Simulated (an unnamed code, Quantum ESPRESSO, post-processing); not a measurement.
# Ir(111) under a row of overlayers, part 7 of 7

Which overlayers raise and which lower the work function of Ir(111), and does electronegativity predict it?

Quantum ESPRESSO 7.5; plane-wave DFT, LDA, GBRV ultrasoft pseudopotentials; geometry by the unnamed code with PAW datasets.

So far. Step 11 (SCF with pw.x, Pd overlayer): The covered face stands at 5.43 eV against 5.90 eV when clean. Step 11 (SCF with pw.x, Pd overlayer): Inside the slab this potential holds the local part of the pseudopotentials, which can be repulsive at the nuclei; only its value in the vacuum has a meaning of its own.

## Step 12: Projections on atomic orbitals, Pd overlayer

The input, Pd.pdos.in:

```
&projwfc
  prefix = 'Pd.esm'
  outdir = './out'
  filpdos = 'Pd.pdos'
  Emin = -13.655
  Emax = -1.655
  DeltaE = 0.1
  ngauss = 0
  degauss = 0.01
/
```

Launch:

```bash
> OMP_NUM_THREADS=1 mpirun -n 4 projwfc.x -in Pd.pdos.in > Pd.pdos.out
```

Output:

```text
[banner, memory and clock lines left out]
Program PROJWFC v.7.5 starts

          URL

     ./out/Pd.esm.save/

     IMPORTANT: XC functional enforced from input :
     Exchange-correlation= PZ
                           (   1   1   0   0   0   0   0)
     Any further DFT definition will be discarded
     Please, verify this is what you really want

     negative rho (up, down):  1.626E+00 0.000E+00

     Gaussian broadening (read from input): ngauss,degauss=   0    0.010000

     Calling projwave ....
     one sub-group per band group will be used

     linear algebra parallelized on   4 procs

  Problem Sizes
  natomwfc =           72
  nx       =           36
  nbnd     =           55
  nkstot   =           19
  npwx     =         1331
  nkb      =          123

     Atomic states used for projection
     (read from pseudopotential files):

     state #   1: atom   1 (Ir ), wfc  1 (l=1 m= 1)
     state #   2: atom   1 (Ir ), wfc  1 (l=1 m= 2)
     state #   3: atom   1 (Ir ), wfc  1 (l=1 m= 3)
     state #   4: atom   1 (Ir ), wfc  2 (l=2 m= 1)
     state #   5: atom   1 (Ir ), wfc  2 (l=2 m= 2)
     state #   6: atom   1 (Ir ), wfc  2 (l=2 m= 3)
     state #   7: atom   1 (Ir ), wfc  2 (l=2 m= 4)
     state #   8: atom   1 (Ir ), wfc  2 (l=2 m= 5)
     state #   9: atom   1 (Ir ), wfc  3 (l=0 m= 1)
     state #  10: atom   1 (Ir ), wfc  4 (l=1 m= 1)
     state #  11: atom   1 (Ir ), wfc  4 (l=1 m= 2)
     state #  12: atom   1 (Ir ), wfc  4 (l=1 m= 3)
     state #  13: atom   2 (Ir ), wfc  1 (l=1 m= 1)
     state #  14: atom   2 (Ir ), wfc  1 (l=1 m= 2)
     state #  15: atom   2 (Ir ), wfc  1 (l=1 m= 3)
     state #  16: atom   2 (Ir ), wfc  2 (l=2 m= 1)
     state #  17: atom   2 (Ir ), wfc  2 (l=2 m= 2)
     state #  18: atom   2 (Ir ), wfc  2 (l=2 m= 3)
     state #  19: atom   2 (Ir ), wfc  2 (l=2 m= 4)
     state #  20: atom   2 (Ir ), wfc  2 (l=2 m= 5)
     state #  21: atom   2 (Ir ), wfc  3 (l=0 m= 1)
     state #  22: atom   2 (Ir ), wfc  4 (l=1 m= 1)
     state #  23: atom   2 (Ir ), wfc  4 (l=1 m= 2)
     state #  24: atom   2 (Ir ), wfc  4 (l=1 m= 3)
     state #  25: atom   3 (Ir ), wfc  1 (l=1 m= 1)
     state #  26: atom   3 (Ir ), wfc  1 (l=1 m= 2)
     state #  27: atom   3 (Ir ), wfc  1 (l=1 m= 3)
     state #  28: atom   3 (Ir ), wfc  2 (l=2 m= 1)
     state #  29: atom   3 (Ir ), wfc  2 (l=2 m= 2)
     state #  30: atom   3 (Ir ), wfc  2 (l=2 m= 3)
     state #  31: atom   3 (Ir ), wfc  2 (l=2 m= 4)
     state #  32: atom   3 (Ir ), wfc  2 (l=2 m= 5)
     state #  33: atom   3 (Ir ), wfc  3 (l=0 m= 1)
     state #  34: atom   3 (Ir ), wfc  4 (l=1 m= 1)
     state #  35: atom   3 (Ir ), wfc  4 (l=1 m= 2)
     state #  36: atom   3 (Ir ), wfc  4 (l=1 m= 3)
     state #  37: atom   4 (Ir ), wfc  1 (l=1 m= 1)
     state #  38: atom   4 (Ir ), wfc  1 (l=1 m= 2)
     state #  39: atom   4 (Ir ), wfc  1 (l=1 m= 3)
     state #  40: atom   4 (Ir ), wfc  2 (l=2 m= 1)
     state #  41: atom   4 (Ir ), wfc  2 (l=2 m= 2)
     state #  42: atom   4 (Ir ), wfc  2 (l=2 m= 3)
     state #  43: atom   4 (Ir ), wfc  2 (l=2 m= 4)
     state #  44: atom   4 (Ir ), wfc  2 (l=2 m= 5)
     state #  45: atom   4 (Ir ), wfc  3 (l=0 m= 1)
     state #  46: atom   4 (Ir ), wfc  4 (l=1 m= 1)
     state #  47: atom   4 (Ir ), wfc  4 (l=1 m= 2)
     state #  48: atom   4 (Ir ), wfc  4 (l=1 m= 3)
     state #  49: atom   5 (Ir ), wfc  1 (l=1 m= 1)
     state #  50: atom   5 (Ir ), wfc  1 (l=1 m= 2)
     state #  51: atom   5 (Ir ), wfc  1 (l=1 m= 3)
     state #  52: atom   5 (Ir ), wfc  2 (l=2 m= 1)
     state #  53: atom   5 (Ir ), wfc  2 (l=2 m= 2)
     state #  54: atom   5 (Ir ), wfc  2 (l=2 m= 3)
     state #  55: atom   5 (Ir ), wfc  2 (l=2 m= 4)
     state #  56: atom   5 (Ir ), wfc  2 (l=2 m= 5)
     state #  57: atom   5 (Ir ), wfc  3 (l=0 m= 1)
     state #  58: atom   5 (Ir ), wfc  4 (l=1 m= 1)
     state #  59: atom   5 (Ir ), wfc  4 (l=1 m= 2)
     state #  60: atom   5 (Ir ), wfc  4 (l=1 m= 3)
     state #  61: atom   6 (Pd ), wfc  1 (l=1 m= 1)
     state #  62: atom   6 (Pd ), wfc  1 (l=1 m= 2)
     state #  63: atom   6 (Pd ), wfc  1 (l=1 m= 3)
     state #  64: atom   6 (Pd ), wfc  2 (l=2 m= 1)
     state #  65: atom   6 (Pd ), wfc  2 (l=2 m= 2)
     state #  66: atom   6 (Pd ), wfc  2 (l=2 m= 3)
     state #  67: atom   6 (Pd ), wfc  2 (l=2 m= 4)
     state #  68: atom   6 (Pd ), wfc  2 (l=2 m= 5)
     state #  69: atom   6 (Pd ), wfc  3 (l=0 m= 1)
     state #  70: atom   6 (Pd ), wfc  4 (l=1 m= 1)
     state #  71: atom   6 (Pd ), wfc  4 (l=1 m= 2)
     state #  72: atom   6 (Pd ), wfc  4 (l=1 m= 3)

[... projections of each state ...]
Lowdin Charges:

     Atom #   1: total charge =  14.9974, s =  0.4276,
     Atom #   1: total charge =  14.9974, p =  6.9335, pz=  2.2206, px=  2.3565, py=  2.3565,
     Atom #   1: total charge =  14.9974, d =  7.6363, dz2=  1.5131, dxz=  1.5938, dyz=  1.5938, dx2-y2=  1.4678, dxy=  1.4678,
     Atom #   2: total charge =  14.9741, s =  0.3355,
     Atom #   2: total charge =  14.9741, p =  7.0328, pz=  2.3545, px=  2.3391, py=  2.3391,
     Atom #   2: total charge =  14.9741, d =  7.6058, dz2=  1.4721, dxz=  1.5498, dyz=  1.5498, dx2-y2=  1.5170, dxy=  1.5170,
     Atom #   3: total charge =  14.9920, s =  0.3365,
     Atom #   3: total charge =  14.9920, p =  7.0309, pz=  2.3411, px=  2.3449, py=  2.3449,
     Atom #   3: total charge =  14.9920, d =  7.6246, dz2=  1.4516, dxz=  1.5629, dyz=  1.5629, dx2-y2=  1.5236, dxy=  1.5236,
     Atom #   4: total charge =  14.9707, s =  0.3352,
     Atom #   4: total charge =  14.9707, p =  7.0285, pz=  2.3437, px=  2.3424, py=  2.3424,
     Atom #   4: total charge =  14.9707, d =  7.6070, dz2=  1.4626, dxz=  1.5510, dyz=  1.5510, dx2-y2=  1.5212, dxy=  1.5212,
     Atom #   5: total charge =  14.9728, s =  0.3451,
     Atom #   5: total charge =  14.9728, p =  7.0064, pz=  2.3300, px=  2.3382, py=  2.3382,
     Atom #   5: total charge =  14.9728, d =  7.6213, dz2=  1.4544, dxz=  1.5800, dyz=  1.5800, dx2-y2=  1.5034, dxy=  1.5034,
     Atom #   6: total charge =  16.0244, s =  0.3215,
     Atom #   6: total charge =  16.0244, p =  6.7177, pz=  2.1638, px=  2.2769, py=  2.2769,
     Atom #   6: total charge =  16.0244, d =  8.9852, dz2=  1.8149, dxz=  1.8386, dyz=  1.8386, dx2-y2=  1.7466, dxy=  1.7466,
     Spilling Parameter:   0.0008

Note: The following floating-point exceptions are signalling: IEEE_DIVIDE_BY_ZERO IEEE_UNDERFLOW_FLAG
Note: The following floating-point exceptions are signalling: IEEE_DIVIDE_BY_ZERO IEEE_UNDERFLOW_FLAG
Note: The following floating-point exceptions are signalling: IEEE_DIVIDE_BY_ZERO IEEE_UNDERFLOW_FLAG
Note: The following floating-point exceptions are signalling: IEEE_DIVIDE_BY_ZERO IEEE_UNDERFLOW_FLAG
```

Hardware: 4 MPI ranks of Arm Neoverse V2, shared host.

Read from the output:

```
spilling of the projection : 8.00e-4
```

Projected DOS an atom over height of the atomic layer and energy from the Fermi level. Columns are the atomic layers from the bottom up.

Ten even steps from '0' (0.04 states/eV) to '9' (2.54 states/eV), each cell a mean:
```
344331
466541
643453
533255
543347
533347
524339
634449
433338
643349
856557
567766
455445
345555
344344
333352
233341
463430
244540
154530
023310
011100
```
Columns: height of the atomic layer (Å) from -5.59 to 5.59; rows upwards: energy from the Fermi level (eV) from -8 to 1.3.

The atomic orbitals miss 0.1 % of the occupied states; for empty states the projections can miss much more.

## Step 13: The series side by side

Against the clean face, with Pauling's electronegativity for orientation:

```tsv
overlayer	electronegativity	height over the top plane (Å)	change of work function (eV)	step from the unnamed code's dipole (eV)
Ag	1.93	2.48	-0.61	-0.66
Pd	2.2	2.30	-0.46	-0.52
```

All levels:

```tsv
level	covered face (eV)	bare face (eV)	unnamed code, covered face (eV)	dipole by the unnamed code (e Å)
clean	5.896	5.882	5.526	-1.32e-4
Ag	5.286	5.888	4.876	0.02312
Au	-	-	5.344	0.006333
Pd	5.431	5.879	4.994	0.01826
```

## Step 14: By hand

Under Ag the faces differ by -0.60 eV. By the Helmholtz relation p = −Δφ A/180.95 = +0.0212 e Å a cell, or +0.10 D; the unnamed code's dipole is +0.0231 e Å.

## Step 15: What came out

```yaml
work_function_of_the_clean_face: 5.90 eV
change_under_ag: -0.61 eV
change_under_pd: -0.46 eV
```

**Reading.** On a clean face of 5.90 eV the changes run from -0.61 eV (Ag) to -0.46 eV (Pd) (LDA, GBRV ultrasoft). Of 4 overlayers planned, 2 are shown; the others were not run or did not converge. The bare face moves by 0.01 eV over the row; it should not move at all, so the changes above are uncertain by about as much. Full 1×1 monolayers on one site are model structures; at this coverage neighbours depolarise each other, and real layers may take other sites or reconstruct. The upper layers were relaxed under PBE at the tabulated lattice constant. Spin-orbit coupling is left out; depending on the atoms that carry the levels of interest, it can split and shift them by tenths of an eV to an eV or more.

Calculation against experiment:

| quantity | measured | LDA, GBRV ultrasoft, clean |
| --- | --- | --- |
| work function (clean (111) face) (eV) | 5.78 | 5.90 (+0.12 eV) |

Measured values from arxiv:1902.07811 (2019).

Verdict: The work function is off by +0.12 eV: good agreement. The grades are ours: good and fair within 3 and 7 % for the work function. Other measurements of the same face can differ from the value quoted by 0.1 to 0.2 eV.

[Logs are printed without paths, hosts, clocks, repeated set-up lines and the standing remarks that a program may print on its own settings, such as how far it seeks lower states.]

[Hosts, paths, dates, database ids (printed as entryN), source tags and the programs' standing remarks are cut or masked in the printed files.]

[Maps of the electrostatic potential energy from the unnamed code leave out the sawtooth potential of an applied field or a dipole correction, so their vacuum need not be flat; planar profiles and work functions include it.]
